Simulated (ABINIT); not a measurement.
# CdSe (Cadmoselite): a self-consistent loop beyond G0W0, cycle by cycle, part 3 of 3

Wanted: G0W0 and self-consistent gaps of CdSe (Cadmoselite), with the cost of the cycles.

ABINIT 10.8.3; PBE and many-body steps on it, plane waves. Known limits of the many-body steps: not at the basis limit; mesh may overstate the screening; no spin-orbit coupling; coarse k mesh.

So far. Step 10 (evGW, cycle 1): Against G0W0 in ABINIT (3×3×2 mesh, 118 bands, screening to 106.1 eV, Godby-Needs plasmon pole), the gap moves by +0.184 eV. Step 13 (evGW, cycle 2): Against the cycle before, the gap moves by +0.013 eV.

The database entry behind the starting cell differs from later determinations by our own check (inner coordinate of an old entry), so it need not match the best structure at ambient conditions.

### Step 15. Screening, 3×3×2 mesh, 118 bands, screening to 106.1 eV

This step: RPA screening on PBE from quasiparticle energies, plane waves, norm-conserving pseudopotentials.

The input, run.abi:

```
acell 3*1.0 Angstrom
rprim 
  4.300000000016 -0.000000000004 0.000000000000
  -2.150000000005 3.723909236288 0.000000000000
  0.000000000000 0.000000000000 7.020000000000
ntypat 2
znucl 48 34
natom 4
typat 1 1 2 2
xred 
  0.333333333333 0.666666666667 0.000000000000
  0.666666666667 0.333333333333 0.500000000000
  0.333333333333 0.666666666667 0.385000000000
  0.666666666667 0.333333333333 0.885000000000
pp_dirpath "pseudos"
pseudos "Cd.upf, Se.upf"
ecut 48
ngkpt 3 3 2
nshiftk 1
shiftk 0 0 0
kptopt 1
chksymbreak 0
istwfk *1
occopt 1
irdwfk 1
optdriver 3
nband 118
ecuteps 3.9
inclvkb 2
awtr 1
symchi 1
irdqps 1
gwcalctyp 10
nqptdm 5
qptdm 
  0.3333333333 0.0000000000 0.0000000000
  0.3333333333 0.3333333333 0.0000000000
  0.0000000000 0.0000000000 0.5000000000
  0.3333333333 0.0000000000 0.5000000000
  0.3333333333 0.3333333333 0.5000000000
indata_prefix "in"
outdata_prefix "out"
tmpdata_prefix "tmp"
```

The input, mrgscr.stdin:

```
2
merged
q0_SCR
out_SCR
1
```

Run with:

```console
$ OMP_NUM_THREADS=1 mpirun -n 8 abinit run.abi > log; mrgscr < mrgscr.stdin
```

Numbers of over 12 decimals in the logs are rounded to 6 here.

Log:

```text
.Version 10.8.3 of ABINIT. v10.8.2 released Aug 2026.

 Symmetries : space group P6_3 m c (#186); Bravais hP (primitive hexag.)
[... echo of the input left out ...]
== DATASET  1 ==================================================================
-   mpi_nproc: 8, omp_nthreads: 1 (-1 if OMP is not activated)

--- !DatasetInfo
iteration_state: {dtset: 1, }
dimensions: {natom: 4, nkpt: 6, mband: 118, nsppol: 1, nspinor: 1, nspden: 1, mpw: 12066, }
cutoff_energies: {ecut:  48.0, pawecutdg:  -1.0, }
[...]
q-point number  1        q = ( 0.333333, 0.000000, 0.000000) [r.l.u.]
--------------------------------------------------------------------------------
[... chi0 elements left out ...]
  Average fulfillment of the sum rule on Im[epsilon] for q-point    2 :     33.12  [%]

--------------------------------------------------------------------------------
  q-point number  2        q = ( 0.333333, 0.333333, 0.000000) [r.l.u.]
--------------------------------------------------------------------------------
[... chi0 elements left out ...]
  Average fulfillment of the sum rule on Im[epsilon] for q-point    3 :     31.24  [%]

 [... 3 further q-points ...]
```

Run time: 23 s. Hardware: 8 MPI ranks of Intel Xeon Platinum 8488C (Sapphire Rapids), shared host; peak memory 3.1 GiB.

This step gave:

```yaml
plasma_frequency: 32.85 eV
plane_waves_in_the_screening_matrix: 287
```

This screening reads the quasiparticle levels of the cycle before.

### Step 16. evGW, cycle 3

This step: evGW on PBE, plane waves, norm-conserving pseudopotentials.

Changes to run.abi since step 15:

```diff
@@ -25,12 +25,10 @@
 irdwfk 1
-optdriver 3
+optdriver 4
 nband 118
-ecuteps 3.9
-inclvkb 2
-awtr 1
-symchi 1
-irdqps 1
 gwcalctyp 10
-nqptdm 5
-qptdm 
+ecutsigx 48
+symsigma 1
+nkptgw 6
+kptgw 
+  0.0000000000 0.0000000000 0.0000000000
   0.3333333333 0.0000000000 0.0000000000
@@ -40,2 +38,13 @@
   0.3333333333 0.3333333333 0.5000000000
+bdgw 
+  29 52
+  29 52
+  29 52
+  29 52
+  29 52
+  29 52
+ecuteps 3.9
+irdscr 1
+ppmodel 1
+irdqps 1
 indata_prefix "in"
```

Run with:

```console
$ OMP_NUM_THREADS=1 mpirun -n 8 abinit run.abi > log
```

Log:

```text
.Version 10.8.3 of ABINIT. v10.8.2 released Aug 2026.

 Symmetries : space group P6_3 m c (#186); Bravais hP (primitive hexag.)
[... echo of the input left out ...]
== DATASET  1 ==================================================================
-   mpi_nproc: 8, omp_nthreads: 1 (-1 if OMP is not activated)

--- !DatasetInfo
iteration_state: {dtset: 1, }
dimensions: {natom: 4, nkpt: 6, mband: 118, nsppol: 1, nspinor: 1, nspden: 1, mpw: 12066, }
cutoff_energies: {ecut:  48.0, pawecutdg:  -1.0, }
[...]
.  kptgw no:  4; Maximum DeltaE = (   0.001   0.000) for band index:  2
.  kptgw no:  5; Maximum DeltaE = (  -0.000  -0.001) for band index: 11
.  kptgw no:  6; Maximum DeltaE = (   0.001  -0.001) for band index:  2

== END DATASET(S) ==============================================================
================================================================================

 -outvars: echo values of variables after computation  --------
           etotal      0.0000000000E+00
            nband         118
             nkpt           6
          spgroup         186
 [... the other variables as echoed above ...]

 Calculation completed.
```

Run time: 1.8 min. Hardware: 8 MPI ranks; peak memory 6.8 GiB.

This step gave:

```yaml
quasiparticle_gap_on_the_mesh: 1.427 eV
gap_of_the_density_functional_on_the_mesh: 0.7010 eV
k_of_the_valence_top: 0, 0, 0
k_of_the_conduction_bottom: 0, 0, 0
least_direct_quasiparticle_gap_on_the_computed_points: 1.427 eV
```

Against the cycle before, the gap moves by +0.001 eV.

### Step 17. The runs together

Times are wall times on 8 MPI ranks of Intel Xeon Platinum 8488C (Sapphire Rapids), shared host, good to a factor of about two. A run's time includes the screening step that it read.

| run | mesh | bands | screening cutoff (eV) | DFT gap (eV) | gap on the mesh (eV) | direct (eV) | ε∞ used | time |
| --- | --- | --- | --- | --- | --- | --- | --- | --- |
| G0W0 | 3×3×2 | 118 | 106.1 | 0.701 | 1.229 | 1.229 | 45.19 | 54 s |
| evGW0, cycle 1 | 3×3×2 | 118 | 106.1 | 0.701 | 1.311 | 1.311 | 45.19 | 2.5 min |
| evGW0, cycle 2 | 3×3×2 | 118 | 106.1 | 0.701 | 1.286 | 1.286 | 45.19 | 2.6 min |
| evGW0, cycle 3 | 3×3×2 | 118 | 106.1 | 0.701 | 1.284 | 1.284 | 45.19 | 2.6 min |
| evGW, cycle 1 | 3×3×2 | 118 | 106.1 | 0.701 | 1.413 | 1.413 | 25.02 | 2.7 min |
| evGW, cycle 2 | 3×3×2 | 118 | 106.1 | 0.701 | 1.426 | 1.426 | 23.13 | 2.7 min |
| evGW, cycle 3 | 3×3×2 | 118 | 106.1 | 0.701 | 1.427 | 1.427 | 22.96 | 2.7 min |

### Step 18. Summary of results

```
G0W0           : 1.229 eV
evGW0, cycle 1 : 1.311 eV
evGW0, cycle 2 : 1.286 eV
evGW0, cycle 3 : 1.284 eV
evGW, cycle 1  : 1.413 eV
evGW, cycle 2  : 1.426 eV
evGW, cycle 3  : 1.427 eV
known limits   : not at the basis limit; mesh may overstate the screening; no spin-orbit coupling; coarse k mesh
```

Only the bands that the input lists are updated; the others, empty or deep, keep the functional's energies or take a rigid shift. The evGW loop starts from the last levels of evGW0, so its cycles and time come on top of those. evGW0 ends at 1.28 eV, +0.06 eV from G0W0, after 3 cycles that took 5.3 min beside the first screening; the last moved the gap by 0.002 eV. evGW ends at 1.43 eV, +0.20 eV from G0W0, after 3 cycles that took 8.2 min beside the first screening; the last moved the gap by 0.001 eV. The first cycle of evGW0 takes the full correction, without the factor Z, so it overshoots the one-shot value. Bands and cutoff are finite, so the gap is not at the basis limit. The miss can reach some tenths of an eV and take either sign; the mesh is an error of its own. The 3×3×2 mesh is coarse for this cell, which bears on the long-range parts of exchange and screening. For the PBE start: The RPA ε∞ on this mesh reaches over 25; with a narrow direct gap a coarse mesh can overstate it, and the correction is then too small. In the updated screening the q = 0 part is built from Kohn-Sham bands under a rigid shift, the other q from the quasiparticle levels. The many-body steps are scalar-relativistic: spin-orbit coupling is not in them.

[Paths, hosts, dates, memory and timing lines, banners, echoed tables and standing remarks are left out of the program output.]

[Logs are printed without paths, hosts, clocks, repeated set-up lines and the standing remarks that a program may print on its own settings, such as how far it seeks lower states.]

[Runs of the session that timed out or met a known fault of the program may be left out.]

[Hosts, paths, dates, database ids (printed as entryN), source tags and the programs' standing remarks are cut or masked in the printed files.]

[G0W0 gaps are taken among the corrected bands and points alone; a level outside them can change the order at an edge.]

[Where the unnamed code stands beside ABINIT at settings called matched, ABINIT's density can come from a denser mesh and the files from another edition; pairs whose starting gaps differed by over 0.03 eV were left out, so agreement reads better than it is.]
